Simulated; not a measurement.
**Functionals, potentials and the resistivity of SnAs (Fm-3m)**

Wanted: the spread of λ and resistivity of SnAs (Fm-3m) over levels of theory.

Method: DFT PBEsol, scalar-relativistic, plane waves, PAW, in the first sound run; inputs show where later runs differ.

Experimental background.

“Electronic Band Structure and Superconducting Properties of SnAs” (2019, arxiv:1910.07426) reports for SnAs, by specific heat, thermal relaxation (Bridgman-grown crystal No. 2): Sommerfeld coefficient γ (normal-state electronic specific heat coefficient) 2.67 mJ/(mol K²).

## Step 1: Starting point

It takes space group Fm-3m (No. 225, cubic). Conventional cell: a = 5.681 Å, b = 5.681 Å, c = 5.681 Å, α = 90.00°, β = 90.00°, γ = 90.00°. Nearest to Sn lie 6 As at 2.84 Å. As has 6 Sn at 2.84 Å nearest. Farther neighbours are not listed.

## Step 2: Relaxation

Lattice constant and positions set the bands and the force constants, so the cell is relaxed first.

input.yaml

```yaml
crystal:
  lattice:
    - [0.0, 2.8405, 2.8405]
    - [2.8405, 0.0, 2.8405]
    - [2.8405, 2.8405, 0.0]
  atoms:
    - { symbol: Sn, position: [0.0, 0.0, 0.0] }
    - { symbol: As, position: [0.5, 0.5, 0.5] }
kpoints:
  mp_grid: { grid: [10, 10, 10] }
hamiltonian:
  xc: pbesol
scf:
  occupations: { method: gaussian, width: 0.1 }
output:
  forces: true
  stress: true
  eigenvalues: true
relax:
  adjacent_minimum: "off"
  f_tol: 0.005
  max_steps: 80
  cell: { stress_tol: 0.05 }
```

Started as:

```sh
dft run input.yaml --threads 4 --pin off --max-ram 10240MiB --backend cpu --events-out ev --progress --plain --runs-dir out
```

Numbers of over 12 decimals in the logs are rounded to 6 here.

Output:

```text
[the first part of the log is left out]
  E_xc         = -458.392373
  E_vxc        = -176.762254  (∫ρ·V_xc dr)
  E_paw        = -5858.050542  (= ΣΔE_a)
  E_vpaw       = -123.463575  (= ΣTr[D̂ρ^β])
  E_aug_tail   = 0.000009  (compensation charges beyond the density's cutoff)
  E_ewald      = -3008.312975
  E_core_change = 1.251268  (= ΣΔE_core)
  E_smearing   = -0.004688  (= −TS)
  E_closure    = -0.000000  (closes the sum)
  Σ components = -10762.971934   (vs F -10762.971934, Δ=0.00e0)
--- Forces (eV/Å), atoms counted from 1 ---
  atom   1  Sn    -0.00000000    -0.00000000     0.00000000
  atom   2  As    -0.00000000    -0.00000000     0.00000000
  max |Σ_I F_I| component: 5.42e-31 eV/Å
--- Stress (GPa, compression-positive) ---
       -0.042661      -0.000000      -0.000000
       -0.000000      -0.042661      -0.000000
       -0.000000      -0.000000      -0.042661
  P = ⅓ Tr σ = -0.0427 GPa (-0.427 kbar)
--- Band table (eV; the first three rows and the last of 47) ---
  k-point 0: bands = ["-24.4959", "-24.4959", "-24.4894", "-24.4894", "-24.4894", "-10.4754", "-10.4754", "-10.4653", "-10.4653", "-10.4653", "-2.2090", "8.3555", "9.9249", "9.9249", "9.9249", "16.4996", "16.4996", "16.4996", "17.0242"]
  k-point 1: bands = ["-24.4959", "-24.4959", "-24.4893", "-24.4893", "-24.4893", "-10.4766", "-10.4766", "-10.4650", "-10.4636", "-10.4636", "-2.0884", "7.3959", "9.9379", "9.9379", "10.6473", "15.7687", "15.7687", "15.7755", "17.0299"]
  k-point 2: bands = ["-24.4957", "-24.4957", "-24.4892", "-24.4890", "-24.4890", "-10.4805", "-10.4805", "-10.4642", "-10.4581", "-10.4581", "-1.7333", "5.8732", "9.9926", "9.9926", "11.4257", "14.5713", "14.5713", "14.8261", "17.2000"]
  k-point 46: bands = ["-24.4961", "-24.4952", "-24.4891", "-24.4884", "-24.4877", "-10.5135", "-10.4736", "-10.4631", "-10.4487", "-10.4319", "0.6362", "4.0250", "5.8069", "6.5386", "11.1040", "14.0850", "15.9875", "17.9680", "19.4036"]
--- Relaxed structure (3 steps of the walk, 3 accepted, 1 SCFs on fresh bases) ---
  F+E_penalty+E_count = -10762.97193441 eV   max|allowed force component| = 2.547e-31 eV/Å   (the final SCF, on the basis selected at the relaxed cell)
  cell:  # Å, volume = 46.6652 Å³
    - [0, 2.857509, 2.857509]
    - [2.857509, 0, 2.857509]
    - [2.857509, 2.857509, 0]
  atoms:
    - { symbol: Sn, position: [0, 0, 0] }
    - { symbol: As, position: [0.5, 0.5, 0.5] }
```

Wall time 2.4 s (4 threads of Arm Neoverse V2, shared host); peak memory 0.38 GiB; 8.3 s of CPU time.

Step by step:

```csv
step,energy less that of the first step (eV),largest force component (eV/Å),pressure (GPa),volume (Å³)
1,0.0000,0.0000,1.33,45.84
2,0.0003,0.0000,-1.23,47.46
3,-0.0031,0.0000,-0.04,46.67
4,-0.0033,0.0000,-0.04,46.67
```

The log counts 1 steps on a newly chosen plane-wave basis, not all of them marked here; energy and pressure can jump at such steps.

```
conventional cell, symmetrised  before  after  change
                         a (Å)   5.681  5.715  +0.6 %
                         b (Å)   5.681  5.715  +0.6 %
                         c (Å)   5.681  5.715  +0.6 %
              volume (Å³/atom)   22.92  23.33  +1.8 %
```

Final coordinates:

```
Sn As
1.0
     0.00000    2.85751    2.85751
     2.85751    0.00000    2.85751
     2.85751    2.85751    0.00000
Sn As
1 1
Direct
  0.00000 0.00000 0.00000
  0.50000 0.50000 0.50000
```

This step gave:

```
pressure          : -0.04266 GPa
volume per atom   : 23.33 Å³
metallic on mesh  : yes
gap on the k-mesh : 0 eV
```

The largest force is now zero by symmetry and the largest stress component 0.043 GPa.

## Step 3: Relaxing tightly for phonons (LDA, PAW)

The cell is relaxed at this level, with tight thresholds.

This step: DFT LDA, scalar-relativistic, plane waves, PAW.

input.yaml

```yaml
crystal:
  lattice:
    - [0.0, 2.857509013, 2.857509013]
    - [2.857509013, 0.0, 2.857509013]
    - [2.857509013, 2.857509013, 0.0]
  atoms:
    - { symbol: Sn, position: [0.0, 0.0, 0.0] }
    - { symbol: As, position: [0.5, 0.5, 0.5] }
kpoints:
  mp_grid: { grid: [10, 10, 10] }
hamiltonian:
  xc: lda
scf:
  occupations: { method: methfessel_paxton, width: 0.2 }
output:
  forces: true
  stress: true
  eigenvalues: true
relax:
  adjacent_minimum: "off"
  f_tol: 0.001
  max_steps: 60
  cell: { stress_tol: 0.01 }
```

Output:

```text
[the first part of the log is left out]
  E_xc         = -458.971332
  E_vxc        = -179.459901  (∫ρ·V_xc dr)
  E_paw        = -5748.435961  (= ΣΔE_a)
  E_vpaw       = -127.952942  (= ΣTr[D̂ρ^β])
  E_aug_tail   = 0.000007  (compensation charges beyond the density's cutoff)
  E_ewald      = -3032.064913
  E_core_change = 2.500128  (= ΣΔE_core)
  E_smearing   = -0.000602  (= −TS)
  E_closure    = -0.000000  (closes the sum)
  Σ components = -10653.374989   (vs F -10653.374989, Δ=0.00e0)
[...]
--- Stress (GPa, compression-positive) ---
       -0.000999      -0.000000      -0.000000
        0.000000      -0.000999      -0.000000
       -0.000000      -0.000000      -0.000999
  P = ⅓ Tr σ = -0.0010 GPa (-0.010 kbar)
--- Band table (eV; the first three rows and the last of 47) ---
[...]
--- Relaxed structure (4 steps of the walk, 4 accepted, 1 SCFs on fresh bases) ---
[...]
cell:  # Å, volume = 45.5771 Å³
    - [0, 2.835124, 2.835124]
    - [2.835124, 0, 2.835124]
    - [2.835124, 2.835124, 0]
  atoms:
    - { symbol: Sn, position: [0, 0, 0] }
    - { symbol: As, position: [0.500000, 0.500000, 0.500000] }
```

Wall time 2.9 s (4 threads); peak memory 0.37 GiB; 9.8 s of CPU time.

Step by step:

| step | energy less that of the first step (eV) | largest force component (eV/Å) | pressure (GPa) | volume (Å³) |
| --- | --- | --- | --- | --- |
| 1 | 0.0000 | 0.0000 | -1.74 | 46.67 |
| 2 | -0.0007 | 0.0000 | 1.87 | 44.55 |
| 3 | -0.0063 | 0.0000 | -0.08 | 45.62 |
| 4 | -0.0063 | 0.0000 | 0.00 | 45.58 |
| 5 | -0.0060 | 0.0000 | 0.00 | 45.58 |

The log counts 1 steps on a newly chosen plane-wave basis, not all of them marked here; energy and pressure can jump at such steps.

```csv
"conventional cell, symmetrised",before,after,change
a (Å),5.715,5.670,-0.8 %
b (Å),5.715,5.670,-0.8 %
c (Å),5.715,5.670,-0.8 %
volume (Å³/atom),23.33,22.79,-2.3 %
```

The relaxed structure:

```xyz
2
Lattice="0.0000 2.8351 2.8351 2.8351 0.0000 2.8351 2.8351 2.8351 0.0000" Properties=species:S:1:pos:R:3 pbc="T T T"
Sn    0.0000    0.0000    0.0000
As    2.8351    2.8351    2.8351
```

This step gave:

```yaml
pressure: -9.99e-4 GPa
volume_per_atom: 22.79 Å³
```

The largest force is now zero by symmetry and the largest stress component 1.0e-3 GPa, small enough for phonons.

## Step 4: Resistivity: LDA at its own relaxed cell

The functional sets the lattice constant, the bands and the force constants.

input.yaml

```yaml
crystal:
  lattice:
    - [0.0, 2.8351244731, 2.8351244731]
    - [2.8351244731, 0.0, 2.8351244731]
    - [2.8351244731, 2.8351244731, 0.0]
  atoms:
    - { symbol: Sn, position: [0.0, 0.0, 0.0] }
    - { symbol: As, position: [0.5, 0.5, 0.5] }
kpoints:
  mp_grid: { grid: [6, 6, 6] }
hamiltonian:
  xc: lda
scf:
  occupations: { method: methfessel_paxton, width: 0.2 }
output:
  eigenvalues: true
phonons:
  method: dfpt
  qmesh: [2, 2, 2]
  temperatures: { t_max: 1000, t_step: 50 }
  qpath:
    path:
      - [[0.0, 0.0, 0.0], [0.5, 0.0, 0.5], [0.625, 0.25, 0.625]]
      - [[0.375, 0.375, 0.75], [0.0, 0.0, 0.0], [0.5, 0.5, 0.5], [0.5, 0.25, 0.75], [0.5, 0.0, 0.5]]
    npoints: 10
  electrical_resistivity:
    mesh: [12, 12, 12]
    temperatures: [20.0, 50.0, 80.0, 100.0, 150.0, 200.0, 273.0, 300.0, 400.0, 500.0, 600.0, 800.0]
  superconductivity: { mesh: [12, 12, 12], eliashberg_equations: false }
```

Output:

```text
[...]
Crystal: 2 atoms, lattice volume = 45.577 Å³
Basis set: ecut = 420 eV, 893 PW (Γ), exchange–correlation on 54×54×54 points (8 copies of the dense FFT grid, shifted against one another)
Bands: 19, of which v1, the nominal top of the filled ones, is band 15 counted from 1 (14 counted from 0)
Symmetry: 48 space group operations
k-points: 16 of 216
[...]
SCF iter   1: F=—  HF=-10653.346576 eV  |F-HF|=—  |Δ(HF+E_count)|=         —  Δρ=6.04e-3  dr2=1.01e-2  ethr=1.77e-3  ⟨swp⟩=5.2  Hψ=1370  notcnv=0
[...]
SCF iter   8: F=-10653.340772 eV  HF=-10653.340772 eV  |F-HF|=1.82e-12  |Δ(HF+E_count)|=  2.00e-11  S|Δr|=    0.00e0  Δρ=6.04e-8  dr2=7.83e-13  ethr=1.00e-12  ⟨swp⟩=6.4  Hψ=1281  notcnv=0
SCF 1 converged in 8 iterations: F = -10653.340772 eV  dr2 = 7.83e-13
[...]
phonons: the bands overlap, so this run is a metal and interpolates without the dipole-dipole term. If the crystal is really an insulator or semiconductor, its LO-TO splitting is missing
NSCF: frozen V_eff on 16 k-points
[...]
DFPT response loops at q = (0, 0, 0) (fractional): preconditioner auto → Kerker (q_TF=auto, 2.530 Å⁻¹) (partly filled bands, converged f_vac=0.000); β = 1.00, the filter's whole step (`scf.mixing.beta` (0.50) is not read by the response loops under this deck's `scf.mixing.preconditioner`; to damp them name `kerker` or `kerker_dos`, under which they read `scf.mixing.beta`, and type it under 1.00, their step now; both keys bind the ground state too); Broyden in place of MSR1
[...]
SCF iter   1: F=—  HF=-10653.346576 eV  |F-HF|=—  |Δ(HF+E_count)|=         —  Δρ=6.04e-3  dr2=1.01e-2  ethr=1.77e-3  ⟨swp⟩=5.2  Hψ=1370  notcnv=0
[...]
SCF iter   8: F=-10653.340772 eV  HF=-10653.340772 eV  |F-HF|=1.82e-12  |Δ(HF+E_count)|=  2.00e-11  S|Δr|=    0.00e0  Δρ=6.02e-8  dr2=7.67e-13  ethr=1.00e-12  ⟨swp⟩=3.2  Hψ=681  notcnv=0
SCF 2 converged in 8 iterations: F = -10653.340772 eV  dr2 = 7.67e-13
[...]
SCF converged after 8 iterations
Stability not checked: this state was not tested for a lower state beside it, because cold or Methfessel-Paxton smearing, or corrected tetrahedra, fill the levels in a way that the test cannot read (fill_not_monotonic; see scf.lower_state_search)
Free energy (F): -10653.340772 eV
[...]
Internal energy: -10653.342695 eV  (E = F + TS)
E sigma→0 (E₀):  -10653.341253 eV
Entropy (-TS):   0.001923 eV (0.962 meV/atom)
Fermi energy:    10.888432 eV
[...]
--- Band table (eV; the first three rows and the last of 16) ---
  k-point 0: bands = [... 11 lower, 8.5552, 10.0739, 10.0739, 10.0739, 16.7442, 16.7442, 16.7442, 17.3210]
  k-point 1: bands = [... 11 lower, 6.5236, 10.1213, 10.1213, 11.4197, 15.2062, 15.2062, 15.3664, 17.3641]
  k-point 2: bands = [... 11 lower, 3.9771, 10.3399, 10.3399, 12.0264, 13.3860, 13.3860, 14.1168, 18.8203]
  k-point 15: bands = [... 11 lower, 4.2782, 5.6948, 6.9111, 10.5072, 15.2332, 15.6385, 18.8765, 19.4474]
--- Phonons (Γ-DFPT): 2 representative perturbations + reference (Σ response iterations 7) ---
  ASR residual: 1.258e-4 → 0.000e0 eV/Å²; symmetrization residual: 3.005e-7 eV/Å²
  ASR residual per site (eV/Å²): 1.26e-4 3.60e-6
  Γ frequencies (cm⁻¹): 0.00 0.00 0.00 102.74 102.74 102.74
--- Phonons (arbitrary-q DFPT): 3 irreducible q on the 2×2×2 mesh ---
  q = [0.0000, 0.0000, 0.0000] (star 1, of the zone-centre solve; hermiticity 3.37e-7, symmetrization 5.89e-11): -0.00 -0.00 0.00 102.74 102.74 102.74
  q = [0.0000, 0.0000, -0.5000] (star 4, 2 solved perturbations on 68 of 216 k-point pairs; hermiticity 4.06e-13, symmetrization 2.95e-12): 105.12 105.12 127.38 127.38 138.33 158.33
  q = [0.0000, -0.5000, -0.5000] (star 3, 4 solved perturbations in 152 linear systems a pass and spin channel, the states on 46 of 216 k-point pairs; hermiticity 1.84e-7, symmetrization 9.77e-13): 43.19 43.19 63.32 92.92 92.92 140.40
  sum rule: each row above includes the acoustic sum rule's correction from the zone centre's row sums; it moved no ω² by more than (0.54 cm⁻¹)²
  mesh force constants: q→R imaginary residual 2.36e-17; ASR residual 1.258e-4 → 0.000e0 eV/Å²; symmetrization residual 6.217e-15 eV/Å²
  interpolated dispersion: 62 rows × 6 modes
  density of states and harmonic sums: on the 20×20×20 q-mesh, interpolated from the force constants of a 2×2×2 supercell (no non-analytic term)
  largest difference from the sums on the solved wave vectors: F 4.82e-2 eV, S 8.05e-5 and C_V 3.23e-5 eV/K
  zero-point energy: 0.039184 eV/cell   skipped modes (ω ≤ 0): 3   left out of the sums: 6.25e-5 of the cell's modes: C_V's classical limit lies that fraction below 3 k_B per atom; for a crystal, a wire or a layer, F and S can be off by more, and a phonons.interpolated_qmesh denser along its periods is the remedy for the sampling
--- Electrical resistivity: potentials and phonons of a 2×2×2 supercell ---
  scattering by harmonic phonons alone, with no dipole-dipole term; scattering by other electrons, impurities, surfaces and spin disorder is left out, and so is spin–orbit coupling
  the resistivity is that of a variational response, whose dependence on the energy is improved iteratively
  at the Fermi level of each mesh (of a tensor a third of its trace):
           mesh   spin    states/(eV spin)  plasma energy (eV)         λ      λ_tr    ħω_log (meV)
       12×12×12                     0.3257              8.6246    0.4634    0.5088          14.363
          6×6×6                     0.3876              7.7007    0.5416    0.5916          14.459
          3×3×3                     0.4083              5.4052    0.6412    0.7363          14.199
  resistivity on the deck's mesh, µΩ·cm:
     T (K)       trace/3  mesh converged            xx            yy            zz    lowest order   relaxation time
     20.00     1.2371e-2              no     1.2371e-2     1.2371e-2     1.2371e-2       2.0063e-2         1.4764e-2
     50.00     4.1416e-1              no     4.1416e-1     4.1416e-1     4.1416e-1       5.4059e-1         4.2030e-1
     80.00      1.3363e0              no      1.3363e0      1.3363e0      1.3363e0        1.4704e0          1.2716e0
    100.00      2.0038e0              no      2.0038e0      2.0038e0      2.0038e0        2.1118e0          1.8772e0
    150.00      3.5893e0              no      3.5893e0      3.5893e0      3.5893e0        3.6606e0          3.3222e0
    200.00      5.0789e0              no      5.0789e0      5.0789e0      5.0789e0        5.1449e0          4.6870e0
    273.00      7.1763e0              no      7.1763e0      7.1763e0      7.1763e0        7.2533e0          6.6130e0
    300.00      7.9402e0              no      7.9402e0      7.9402e0      7.9402e0        8.0236e0          7.3152e0
    400.00      1.0744e1              no      1.0744e1      1.0744e1      1.0744e1        1.0856e1          9.8942e0
    500.00      1.3533e1              no      1.3533e1      1.3533e1      1.3533e1        1.3678e1          1.2462e1
    600.00      1.6325e1              no      1.6325e1      1.6325e1      1.6325e1        1.6509e1          1.5034e1
    800.00      2.1971e1              no      2.1971e1      2.1971e1      2.1971e1        2.2250e1          2.0244e1
  mean free path at 20 K (of a tensor a third of its trace): 9203 nm by what each carries, 7737 by the Fermi surface alone
  Hall coefficient in a weak field at 20 K (a third of the trace): -1.905e-10 m³/C (as a tensor it moves by 17.8 % between the two finest meshes); by each state's relaxation time: -1.864e-10 m³/C; by a constant relaxation time: -1.775e-10 m³/C
[...]
the resistivity times a path that all electrons share, by the Fermi surface of the deck's mesh alone (a third of the trace): 9.571e-16 Ω·m²
  not converged in the mesh (λ; λ_tr; the resistivity at 20 K by 24.88 %; the resistivity at 50 K by 45.48 %; the resistivity at 80 K by 45.83 %; the resistivity at 100 K by 46.03 %; the resistivity at 150 K by 46.51 %; the resistivity at 200 K by 47.00 %; the resistivity at 273 K by 47.80 %; the resistivity at 300 K by 48.14 %; the resistivity at 400 K by 49.53 %; the resistivity at 500 K by 50.99 %; the resistivity [...]
  vibrations of 8 cells: unjudged by the run; compare a larger repeat
  the changes of the potential over all sites missed a rigid shift's by 0.00 % (the site terms' by 0.03 %)
  at the force constants' own smearing the fine mesh and the k-points of their solves give squared frequencies that differ by 45.3 % of the larger at the most, at (0, -0.5, -0.5)
--- Superconductivity: potentials and phonons of a 2×2×2 supercell ---
  pairing by harmonic phonons, in the closed forms alone; spin fluctuations are left out, and so is spin–orbit coupling
           mesh         λ    ħω_log (meV)  μ* declared at (meV)
       12×12×12    0.4634          14.363               15.428
          6×6×6    0.5416          14.459               15.434
          3×3×3    0.6412          14.199               15.499
  λ by the species' shares of the modes' patterns: Sn 0.1913, As 0.2722
  transition temperature on the deck's mesh (K), isotropic and anisotropic, restricted to the Fermi surface (FSR) and over the full bandwidth (FBW), and the last with the density of states resolved in a narrower window:
        μ*   McMillan   Allen–Dynes      iso. FSR      iso. FBW    aniso. FSR    aniso. FBW  narrow window
      0.08      2.036         2.077             -             -             -             -              -
      0.10      1.472         1.498             -             -             -             -              -
      0.12      1.007         1.024             -             -             -             -              -
      0.13      0.813         0.826             -             -             -             -              -
      0.14      0.644         0.654             -             -             -             -              -
      0.16      0.376         0.381             -             -             -             -              -
      0.20      0.086         0.087             -             -             -             -              -
  not judged without the Eliashberg equations: between neighbouring meshes, the two finest first, λ moves by 16.86 % and 18.39 %
  vibrations of 8 cells: unjudged by the run; compare a larger repeat
[...]
```

Run time: 37 s. Hardware: 4 threads; peak memory 1.6 GiB.

In the SCF lines HF is the Harris–Foulkes energy and dr2 the Hartree energy of the density residual, in eV; the loop may stop once dr2 is under the threshold and the program's other checks hold. Hψ counts applications of the Hamiltonian.

This step gave:

```yaml
zero_point_energy: 0.03918 eV/cell
share_of_imaginary_modes_in_the_plain_interpolation_between_solved_wavevectors: 0
highest_frequency_solved_or_plainly_interpolated: 158.3 cm⁻¹
debye_temperature_second_moment: 201 K
resistivity_at_300_k: 7.94 μΩ cm
coupling_constant_lambda: 0.4634
density_of_states_at_the_fermi_level: 0.3257 states/eV a spin and cell
log_mean_phonon_energy_omega_log: 14.36 meV
transport_coupling_constant_lambda_tr: 0.5088, 0.5088, 0.5088 (xx, yy, zz)
drude_plasma_energy: 8.625, 8.625, 8.625 eV (xx, yy, zz)
resistivity_times_mean_free_path: 9.571, 9.571, 9.571 × 10⁻¹⁶ Ω m² (xx, yy, zz)
second_moment_phonon_energy_omega: 15.43 meV
coupling_lambda_by_branch: 0.0351, 0.0516, 0.0584, 0.12, 0.0985, 0.1 (branches by rank of frequency)
```

(Part 1 of 4 ends here.)

[Logs are printed without paths, hosts, clocks, repeated set-up lines and the standing remarks that a program may print on its own settings, such as how far it seeks lower states.]

[Hosts, paths, dates, database ids (printed as entryN), source tags and the programs' standing remarks are cut or masked in the printed files.]
